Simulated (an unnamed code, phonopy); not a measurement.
Entries from a set of simulations; values are calculated unless marked as measured.

Al (Aluminum, Fm-3m): thermal expansion from first principles. It takes space group Fm-3m (No. 225, cubic). Conventional cell: a = 3.992 Å, b = 3.992 Å, c = 3.992 Å, α = 90.00°, β = 90.00°, γ = 90.00°. Nearest to Al lie 12 Al at 2.82 Å. The calculation used DFT r2SCAN, scalar-relativistic, plane waves, PAW in the unnamed code and phonopy 4.10.0, with cutoff 580 eV, 20×20×20 k-mesh, Methfessel-Paxton occupations, smearing width 0.2 eV, highest temperature 850 K, menu sort level, 4×4×4 q-mesh in one of its runs. The settings of these figures are r2SCAN, 580 eV, k 20×20×20, q 4×4×4. The volume expansion coefficient at 298 K is 55.25 1e-6/K. The C_P at 298 K is 23.55 J/mol-atom/K, the entropy at 298 K is 25.77 J/mol-atom/K and the isothermal bulk modulus at 298 K is 84.33 GPa. The Grüneisen parameter at 298 K is 1.994, the volume at 298 K is 16.20 Å³/atom and the principal linear expansion coefficients at 298 K are 18.42, 18.42, 18.42 1e-6/K. It took 4 runs, 16 min in all on 4 threads of Intel Xeon Platinum 8559C (Emerald Rapids), shared host (the runs of this entry). Near room temperature Aluminum expands by 55.3 × 10⁻⁶/K in volume by r2SCAN, with C_P = 23.5 J/(mol K) per mole of atoms and B_T = 84.3 GPa. C_P at room temperature is 94 % of the classical 3R an atom; C_V is 91 %, and the rest is expansion work. In this metal the study includes the electrons' free energy, which adds a term that grows with temperature, so the heat capacities need not level off at 3R. The program's warnings: thermal expansion settings.

```xyz
1
Lattice="0.0000 1.9958 1.9958 1.9958 0.0000 1.9958 1.9958 1.9958 0.0000" Properties=species:S:1:pos:R:3 pbc="T T T"
Al    0.0000    0.0000    0.0000
```

[Logs are printed without paths, hosts, clocks, repeated set-up lines and the standing remarks that a program may print on its own settings, such as how far it seeks lower states.]

[Hosts, paths, dates, database ids (printed as entryN), source tags and the programs' standing remarks are cut or masked in the printed files.]

[A step with changed settings may run another functional than the one named; its input shows which.]
